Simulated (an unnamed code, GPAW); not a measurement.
## Accuracy in the optics of InS3I (model structure)

Aim: to see which settings the spectrum of InS3I (model structure) depends on. The structure is a model built here, which may or may not match a known phase. It was built so: All O replaced by S and Tl replaced by In in the R3m structure of TlIO3. The cell is first relaxed with the unnamed code.

Main program and level: GPAW 26.7.0; DFT, revPBE, plane-wave PAW (GPAW data sets), scalar-relativistic, RPA, optical limit.

### Step 1. The structure

The structure is trigonal, space group R3m (No. 160). Conventional cell: a = 7.643 Å, b = 7.643 Å, c = 9.662 Å, α = 90.00°, β = 90.00°, γ = 120.00°. Nearest to I lie 3 S at 2.21 Å. Nearest to In lie 3 S at 3.57 Å. S has 1 I at 2.21 Å nearest. All O replaced by S and Tl replaced by In in the R3m structure of TlIO3. Farther neighbours and most contacts between anions are not listed.

Structure file:

```cif
data_structure
_symmetry_space_group_name_H-M 'P 1'
_symmetry_Int_Tables_number 1
_cell_length_a 5.4630
_cell_length_b 5.4630
_cell_length_c 5.4630
_cell_angle_alpha 88.777
_cell_angle_beta 88.777
_cell_angle_gamma 88.777
_cell_volume 162.93
loop_
_atom_site_label
_atom_site_type_symbol
_atom_site_fract_x
_atom_site_fract_y
_atom_site_fract_z
_atom_site_occupancy
I1 I 0.50187 0.50187 0.50187 1
In2 In 0.00875 0.00875 0.00875 1
S3 S 0.46190 0.46190 0.90329 1
S4 S 0.46190 0.90329 0.46190 1
S5 S 0.90329 0.46190 0.46190 1
```

### Step 2. Relaxation

Spectra hang on bond lengths, so the cell is first brought to its minimum.

This step: DFT, revPBE, plane-wave PAW, default files, scalar-relativistic, relaxation (unnamed code).

Contents of input.yaml:

```yaml
crystal:
  lattice:
    - [3.82147996, 2.20633249, 3.22067733]
    - [-3.82147996, 2.20633249, 3.22067733]
    - [0.0, -4.41266497, 3.22067733]
  atoms:
    - { symbol: I, position: [0.50186733, 0.50186733, 0.50186733] }
    - { symbol: In, position: [0.00875085, 0.00875085, 0.00875085] }
    - { symbol: S, position: [0.46189709, 0.46189709, 0.90328765] }
    - { symbol: S, position: [0.46189709, 0.90328765, 0.46189709] }
    - { symbol: S, position: [0.90328765, 0.46189709, 0.46189709] }
kpoints:
  mp_grid: { grid: [4, 4, 4] }
scf:
  occupations: { method: fermi_dirac, width: 0.05 }
hamiltonian:
  xc: revpbe
output:
  forces: true
  stress: true
  write_density: true
  write_potential: true
  elf: true
  volumetric_format: npy
relax:
  f_tol: 0.02
  max_steps: 50
  cell: {}
```

On the command line:

```
$ dft run input.yaml --threads 1 --pin off --max-ram 4096MiB --backend cpu --events-out ev --progress --plain --runs-dir out
```

Numbers of over 12 decimals in the logs are rounded to 6 here.

Output:

```text
Engine: dft, aarch64-unknown-linux-gnu
Pseudopotentials: kind: paw
Pseudopotential: I, paw, valence charge 17, recommended cutoff 420 eV (normal), I.paw
Pseudopotential: In, paw, valence charge 13, recommended cutoff 420 eV (normal), In.paw
Pseudopotential: S, paw, valence charge 6, recommended cutoff 420 eV (normal), S.paw
Functional definition: revPBE
  parameter kappa = 1.245
[...]
cell:  # Å, volume = 189.1554 Å³
    - [3.665218, 2.116115, 4.064701]
    - [-3.665218, 2.116115, 4.064701]
    - [0, -4.232229, 4.064701]
  atoms:
    - { symbol: I, position: [0.517062, 0.517062, 0.517062] }
    - { symbol: In, position: [0.060228, 0.060228, 0.060228] }
    - { symbol: S, position: [0.413944, 0.413944, 0.932521] }
    - { symbol: S, position: [0.413944, 0.932521, 0.413944] }
    - { symbol: S, position: [0.932521, 0.413944, 0.413944] }
[key lines of the parts left out:]
SCF converged after 9 iterations
Free energy (F): -15834.768197 eV
Fermi energy:    2.819743 eV
P = ⅓ Tr σ = 0.0067 GPa (0.067 kbar)
```

The job ended after 82 s (1 thread of Arm Neoverse V2, shared host; peak memory 0.41 GiB).

The steps of the relaxation:

```tsv
step	energy less that of the first step (eV)	largest force component (eV/Å)	pressure (GPa)	volume (Å³)
1	0.0000	2.5092	5.73	162.93
2	-0.6699	0.1681	0.09	168.99
3	-0.7668	0.1849	-0.06	171.14
4	-0.8754	0.0984	0.26	169.80
5	-0.9274	0.0871	0.48	171.36
6	-0.9413	0.0658	0.01	176.34
7	-0.9422	0.0118	0.00	176.25
8*	-0.9553	0.0124	0.15	176.25
9	-0.9623	0.0334	0.11	179.21
10	-0.9669	0.0042	0.05	184.83
11	-0.9672	0.0374	-0.04	187.33
12	-0.9674	0.0027	0.01	189.16
13*	-0.9683	0.0026	0.01	189.16
```

Relaxation steps marked * repeat the geometry before them on a plane-wave basis chosen anew for their cell, so energy and pressure can jump there.

Forces are held to the 6 operations that the run works with; a distortion that breaks them can't arise in this run.

```tsv
cell as run	before	after	change
a (Å)	5.463	5.868	+7.4 %
b (Å)	5.463	5.868	+7.4 %
c (Å)	5.463	5.868	+7.4 %
α (°)	88.78	77.31	-12.9 %
β (°)	88.78	77.31	-12.9 %
γ (°)	88.78	77.31	-12.9 %
volume (Å³/atom)	32.59	37.83	+16.1 %
```

The atoms that moved most (Å, as changes of fractional coordinates times the final cell):

```tsv
atom	dx	dy	dz	length
In2	0.000	0.000	0.628	0.628
S4	-0.283	0.163	-0.271	0.424
S5	0.283	0.163	-0.271	0.424
S3	0.000	-0.327	-0.271	0.424
I1	0.000	0.000	0.185	0.185
```

The relaxed structure:

```
I In S
1.0
     3.66522    2.11611    4.06470
    -3.66522    2.11611    4.06470
     0.00000   -4.23223    4.06470
I In S
1 1 3
Direct
  0.51706 0.51706 0.51706
  0.06023 0.06023 0.06023
  0.41394 0.41394 0.93252
  0.41394 0.93252 0.41394
  0.93252 0.41394 0.41394
```

The relaxation ends with a largest force component of 0.0026 eV/Å and a pressure of 0.01 GPa.

### Step 3. Ground state

The self-consistent density comes first; it also tells whether there is a gap, which decides the occupations and the need for a Drude term.

This step: DFT, revPBE, plane-wave PAW (GPAW data sets), scalar-relativistic, ground state (GPAW 26.7.0).

Contents of gs.py:

```python
from ase import Atoms
from ase.dft.bandgap import bandgap
from gpaw import GPAW, PW, FermiDirac

atoms = Atoms(['I', 'In', 'S', 'S', 'S'],
              cell=[[3.66521789, 2.11611454, 4.06470124],
                    [-3.66521789, 2.11611454, 4.06470124],
                    [0.00000000, -4.23222907, 4.06470124]],
              scaled_positions=[[0.51706163, 0.51706163, 0.51706163],
                                [0.06022849, 0.06022849, 0.06022849],
                                [0.41394422, 0.41394422, 0.93252146],
                                [0.41394422, 0.93252146, 0.41394422],
                                [0.93252146, 0.41394422, 0.41394422]],
              pbc=[True, True, True])
atoms.calc = GPAW(mode=PW(400), xc='revPBE', kpts={'size': (4, 4, 4), 'gamma': True},
                  occupations=FermiDirac(0.05), maxiter=150, txt='gs.txt')
print('energy (eV)', atoms.get_potential_energy())
print('Fermi level (eV)', atoms.calc.get_fermi_level())
print('valence electrons', atoms.calc.get_number_of_electrons())
print('gap (eV)', bandgap(atoms.calc, output=None)[0])
print('direct gap (eV)', bandgap(atoms.calc, direct=True, output=None)[0])
atoms.calc.write('gs.gpw')
```

On the command line:

```
$ OMP_NUM_THREADS=1 python gs.py
```

Output:

```text
__  _  _
 | _ |_)|_||  |
 |__||  | ||/\| - 26.7.0

Versions:
  Python: 3.12.14
  ASE:    3.29.0
  Numpy:  2.5.5
  Scipy:  1.18.1
  Libxc:  7.0.0

Input parameters:
  mode=PW(ecut=400.0),
  kpts=MonkhorstPack(size=(4, 4, 4), gamma=True),
  maxiter=150,
  occupations=Occupations(name='fermi-dirac', width=0.05, fixmagmom=False),
  xc=XC(name='revPBE')

Diagonalizing LCAO Hamiltonian
Converting LCAO to pw mode

[...]
|         23 |         5.256 |     0.000 |
|         24 |         6.076 |     0.000 |

Gap: 0.705 eV
Transition (v -> c):
  (s=0, k=23, n=18, [0.50, 0.50, 0.50]) -> (s=0, k=0, n=19, [0.00, 0.00, 0.00])
Direct/indirect transitions are different
Direct gap: 0.733 eV
Transition at: (s=0, k=23, n=18, [0.50, 0.50, 0.50])

--- standard output ---
energy (eV) -12.703769
Fermi level (eV) 1.599262
valence electrons 38.0
gap (eV) 0.705491
direct gap (eV) 0.732548
[key lines of the parts left out:]
Converged in 9 steps
Free energy:     -12.703805
dipole moment: (0.000000, -0.000000, -6.326775)  # |e|*Ang
```

Read-outs, printed or worked out from the files:

- energy: -12.70 eV
- Fermi energy: 1.599 eV
- gap on the k-mesh: 0.7055 eV
- direct gap on the mesh: 0.7325 eV
- electrons: 38

There is a gap, 0.71 eV on this mesh (points off the mesh can give less), so no carriers' term is needed.

### Step 4. Bands for the response

At the fixed density, many empty bands are solved on the mesh of the response, since the spectrum sums over them.

This step: DFT, revPBE, plane-wave PAW (GPAW data sets), scalar-relativistic, bands at fixed density (GPAW 26.7.0).

Contents of nscf.py:

```python
from ase.dft.bandgap import bandgap
from gpaw import GPAW, FermiDirac

calc = GPAW('gs.gpw').fixed_density(kpts={'size': (6, 6, 6), 'gamma': True}, nbands=54, convergence={'bands': 48},
                                    occupations=FermiDirac(0.001), txt='nscf.txt')
print('gap (eV)', bandgap(calc, output=None)[0])
print('direct gap (eV)', bandgap(calc, direct=True, output=None)[0])
calc.write('full.gpw', mode='all')
```

On the command line:

```
$ OMP_NUM_THREADS=1 python nscf.py
```

Output:

```text
Diagonalizing LCAO Hamiltonian
Converting LCAO to pw mode
convergence criteria:
- Maximum integral of absolute [eigenst]ate change: 4e-08 eV^2 / valence electron
maximum number of iterations: 150

SCF iterations
|iter     |      energy | eigst |  dens |
|iter:   1||             | +3.10 |       |
|iter:   2||             | +1.82 |       |
|iter:   3||             | +1.01 |       |
[...]
|iter:  14||             | -6.65 |       |
|iter:  15||             | -7.15 |       |
|iter:  16||             | -7.56c|       |
SCF steps: 16
  __  _  _
 | _ |_)|_||  |
 |__||  | ||/\| - 26.7.0

Versions:
  Python: 3.12.14
  ASE:    3.29.0
  Numpy:  2.5.5
  Scipy:  1.18.1
  Libxc:  7.0.0

Input parameters:
  mode=PW(ecut=400.0),
  convergence={'bands': 48},
  gpts=array([28, 28, 28]),
  kpts=MonkhorstPack(size=(6, 6, 6), gamma=True),
  maxiter=150,
  nbands=54,
  occupations=Occupations(name='fermi-dirac', width=0.001, fixmagmom=False),
  parallel={},
  xc=XC(name='revPBE')

--- standard output ---
gap (eV) 0.705491
direct gap (eV) 0.732548
```

### Step 5. Dielectric function, RPA

Transitions between filled and empty bands, summed over the zone, give the optical response, so mesh, band count and broadening shape it.

The induced potential is part of this response.

This step: DFT, revPBE, plane-wave PAW (GPAW data sets), scalar-relativistic, RPA, optical limit (GPAW 26.7.0).

Contents of df.py:

```python
from gpaw.response.df import DielectricFunction

df = DielectricFunction('full.gpw', frequencies={'type': 'nonlinear', 'domega0': 0.03, 'omega2': 8},
                        ecut=30,
                        eta=0.1,
                        nbands=48,
                        txt='df.txt')
for direction in ['x', 'z']:
    df.get_dielectric_function(xc='RPA', direction=direction, filename=f'df_{direction}.csv')
```

On the command line:

```
$ OMP_NUM_THREADS=1 python df.py
```

Output:

```text
Using integrator: PointIntegrator
NonLinearFrequencyDescriptor(from 0.000 to 31.274 eV, 399 points)
Nonperiodic BCs:  [False False False]
Using integrator: PointIntegrator
NonLinearFrequencyDescriptor(from 0.000 to 31.274 eV, 399 points)
Nonperiodic BCs:  [False False False]

Calculating chi0 body with:
    Ground state adapter containing:
    Number of spins: 1
    Number of kpoints: 216
    Number of irreducible kpoints: 68
    Number of completely occupied states: 19
    Number of partially occupied states: 19

    Linear response parametrization:
    q_c: [0.0, 0.0, 0.0]
[...]
Calculating chi0 optical extensions with:
    Ground state adapter containing:
    Number of spins: 1
    Number of kpoints: 216
    Number of irreducible kpoints: 68
    Number of completely occupied states: 19
    Number of partially occupied states: 19

    Linear response parametrization:
    Number of frequency points: 399
    Planewave cutoff: 30.0
    Number of bands: 48
    Number of planewaves: 69
    Broadening (eta): 0.1
Integrating chi0 head and wings.

Symmetries of q_c:
    Direct symmetries (Uq -> q): 2
    Indirect symmetries (TUq -> q): 2
In total 4 allowed symmetries.

68 groups of equivalent kpoints. 68.518519% reduction.

Integral kind: spectral function wings
```

This step gave:

* electronic dielectric constant ε∞, mean over x, y and z (by symmetry where fewer were run): 7.060

The Im ε has structure finer than the step of the table below, so its rows give means over 0.5 eV, whole bins alone (the curve runs from 0 to 10.7 eV). Peaks (eV: height): E ∥ x 1.52: 7.25, 4.29: 5.28, 5.82: 3.64, 8.21: 3.26; E ∥ z 1.31: 2.42, 5.42: 6.35, 8.58: 2.59.

Sum at mesh points, not converged in k; values under the direct gap are tails of Lorentzian lines. Table of Im ε by photon energy; means over each step:

```tsv
photon energy (eV)	E ∥ x	E ∥ z
0.5	0.284	0.0935
1.0	2.90	1.14
1.5	6.73	1.71
2.0	6.64	0.952
2.5	5.84	1.35
3.0	4.74	1.65
3.5	3.23	1.30
4.0	3.98	1.57
4.5	4.81	2.04
5.0	3.66	3.49
5.5	2.75	5.16
6.0	3.41	2.01
6.5	1.82	1.10
7.0	1.83	1.21
7.5	2.12	1.22
8.0	2.66	1.48
8.5	2.75	2.15
9.0	2.59	1.87
9.5	2.04	1.67
10.0	1.82	1.61
```

### Step 6. Fewer bands

Against step 5, at the same geometry, the band count changes.

How many empty bands does the window need?

df.py: that of step 5 with these lines changed.

```diff
@@ -5,5 +5,5 @@
                         eta=0.1,
-                        nbands=48,
+                        nbands=28,
                         txt='df.txt')
-for direction in ['x', 'z']:
+for direction in ['x']:
     df.get_dielectric_function(xc='RPA', direction=direction, filename=f'df_{direction}.csv')
```

On the command line:

```
$ OMP_NUM_THREADS=1 python df.py
```

Output:

```text
Using integrator: PointIntegrator
NonLinearFrequencyDescriptor(from 0.000 to 24.194 eV, 359 points)
Nonperiodic BCs:  [False False False]
Using integrator: PointIntegrator
NonLinearFrequencyDescriptor(from 0.000 to 24.194 eV, 359 points)
Nonperiodic BCs:  [False False False]

Calculating chi0 body with:
    Ground state adapter containing:
    Number of spins: 1
    Number of kpoints: 216
    Number of irreducible kpoints: 68
    Number of completely occupied states: 19
    Number of partially occupied states: 19

    Linear response parametrization:
    q_c: [0.0, 0.0, 0.0]
[...]
Calculating chi0 optical extensions with:
    Ground state adapter containing:
    Number of spins: 1
    Number of kpoints: 216
    Number of irreducible kpoints: 68
    Number of completely occupied states: 19
    Number of partially occupied states: 19

    Linear response parametrization:
    Number of frequency points: 359
    Planewave cutoff: 30.0
    Number of bands: 28
    Number of planewaves: 69
    Broadening (eta): 0.1
Integrating chi0 head and wings.

Symmetries of q_c:
    Direct symmetries (Uq -> q): 2
    Indirect symmetries (TUq -> q): 2
In total 4 allowed symmetries.

68 groups of equivalent kpoints. 68.518519% reduction.

Integral kind: spectral function wings
```

Numbers from this step:

```
electronic dielectric constant ε∞ along x : 8.035
```

The runs together. Table of Im ε by photon energy; read off at these points:

```tsv
photon energy (eV)	base run	fewer bands
0.000	0	0
0.250	0.102	0.0979
0.500	0.253	0.242
0.750	0.606	0.579
1.000	2.56	2.45
1.250	5.87	5.59
1.500	7.18	6.78
1.750	6.72	6.39
2.000	6.95	6.65
2.250	6.04	5.84
2.500	6.15	5.93
2.750	5.05	4.87
3.000	4.84	4.73
3.250	3.87	-
3.500	3.14	-
3.750	3.14	-
4.000	3.87	-
4.250	5.13	-
4.290	5.28	-
4.500	4.81	-
4.750	4.16	-
5.000	3.78	-
5.250	3.03	-
5.500	2.54	-
5.750	3.41	-
5.816	3.64	-
6.000	3.61	-
6.250	2.63	-
6.500	1.59	-
6.750	1.65	-
7.000	1.77	-
7.250	2.02	-
7.500	2.17	-
7.750	2.11	-
8.000	2.63	-
8.208	3.26	-
8.250	3.18	-
8.500	2.62	-
8.750	2.62	-
9.000	2.74	-
9.250	2.13	-
9.500	2.07	-
9.750	1.84	-
10.000	1.81	-
10.250	1.88	-
10.500	1.68	-
```

ε∞ along x goes from 8.44 to 8.03.

### Step 7. Long-range kernel, α = 0.5 with scissors of 1 eV

A model kernel that shifts strength to the edge, as excitons do.

This step: DFT, revPBE, plane-wave PAW (GPAW data sets), scalar-relativistic, linear-response TDDFT with the long-range kernel, α = 0.5, optical limit (GPAW 26.7.0).

Contents of df.py:

```python
from gpaw.response.df import DielectricFunction

df = DielectricFunction('full.gpw', frequencies={'type': 'nonlinear', 'domega0': 0.03, 'omega2': 8},
                        ecut=30,
                        eta=0.1,
                        nbands=48,
                        eshift=1,
                        txt='df.txt')
for direction in ['x']:
    df.get_dielectric_function(xc='LR0.5', direction=direction, filename=f'df_{direction}.csv')
```

On the command line:

```
$ OMP_NUM_THREADS=1 python df.py
```

Output:

```text
Using integrator: PointIntegrator
NonLinearFrequencyDescriptor(from 0.000 to 31.274 eV, 399 points)
Nonperiodic BCs:  [False False False]
Using integrator: PointIntegrator
NonLinearFrequencyDescriptor(from 0.000 to 31.274 eV, 399 points)
Nonperiodic BCs:  [False False False]

Calculating chi0 body with:
    Ground state adapter containing:
    Number of spins: 1
    Number of kpoints: 216
    Number of irreducible kpoints: 68
    Number of completely occupied states: 19
    Number of partially occupied states: 19

    Linear response parametrization:
    q_c: [0.0, 0.0, 0.0]
[...]
Calculating chi0 optical extensions with:
    Ground state adapter containing:
    Number of spins: 1
    Number of kpoints: 216
    Number of irreducible kpoints: 68
    Number of completely occupied states: 19
    Number of partially occupied states: 19

    Linear response parametrization:
    Number of frequency points: 399
    Planewave cutoff: 30.0
    Number of bands: 48
    Number of planewaves: 69
    Broadening (eta): 0.1
Integrating chi0 head and wings.

Symmetries of q_c:
    Direct symmetries (Uq -> q): 2
    Indirect symmetries (TUq -> q): 2
In total 4 allowed symmetries.

68 groups of equivalent kpoints. 68.518519% reduction.

Integral kind: spectral function wings
```

This step gave:

- electronic dielectric constant ε∞ along x: 7.925
- main peak of Im epsilon, first axis: 2.187 eV

The runs together. Im ε against photon energy; read off at these points:

```tsv
photon energy (eV)	base run	long-range kernel, α = 0.5 with scissors of 1 eV
0.000	0	0
0.250	0.102	0.0384
0.500	0.253	0.0818
0.750	0.606	0.137
1.000	2.56	0.217
1.250	5.87	0.350
1.500	7.18	0.623
1.750	6.72	1.45
2.000	6.95	7.04
2.169	6.38	12.2
2.250	6.04	12.1
2.500	6.15	11.5
2.750	5.05	9.25
3.000	4.84	8.62
3.250	3.87	7.01
3.500	3.14	6.96
3.750	3.14	5.36
4.000	3.87	5.08
4.250	5.13	3.95
4.290	5.28	3.69
4.500	4.81	3.48
4.750	4.16	3.67
5.000	3.78	4.71
5.250	3.03	5.76
5.500	2.54	5.03
5.750	3.41	3.98
5.816	3.64	3.73
6.000	3.61	3.56
6.250	2.63	2.80
6.500	1.59	2.49
6.750	1.65	3.43
7.000	1.77	3.37
7.250	2.02	2.33
7.500	2.17	1.50
7.750	2.11	1.66
8.000	2.63	1.83
8.208	3.26	2.06
8.250	3.18	2.11
8.500	2.62	2.23
8.750	2.62	2.21
9.000	2.74	2.84
9.250	2.13	3.16
9.500	2.07	2.55
9.750	1.84	2.56
10.000	1.81	2.59
10.250	1.88	1.99
10.500	1.68	1.96
```

ε∞ along x goes from 8.44 to 7.92. Kernel and scissors change together here, so their effects are mixed.

### Step 8. One more variant

In this try the input is made faulty on purpose, to show what that does.

This step: DFT, revPBE, plane-wave PAW (GPAW data sets), scalar-relativistic, RPA, optical limit (GPAW 26.7.0).

Contents of df.py:

```python
from gpaw.response.df import DielectricFunction

df = DielectricFunction('full.gpw', frequencies={'type': 'nonlinear', 'domega0': 0.03, 'omega2': 8},
                        ecut=30,
                        eta=0.1,
                        nbands=108,
                        txt='df.txt')
for direction in ['x']:
    df.get_dielectric_function(xc='RPA', direction=direction, filename=f'df_{direction}.csv')
```

On the command line:

```
$ OMP_NUM_THREADS=1 python df.py
```

Output:

```text

--- standard output ---
[traceback left out]
AssertionError: (108, 54)
```

The run ended with an error.

The fault put into the input: more bands than the ground-state file holds.

The base run's input doesn't have this fault.

(Part 1 of 2 ends here.)

[Machine, clock and banner lines and Python warnings are left out of the logs.]

[Logs are printed without paths, hosts, clocks, repeated set-up lines and the standing remarks that a program may print on its own settings, such as how far it seeks lower states.]

[Hosts, paths, dates, database ids (printed as entryN), source tags and the programs' standing remarks are cut or masked in the printed files.]
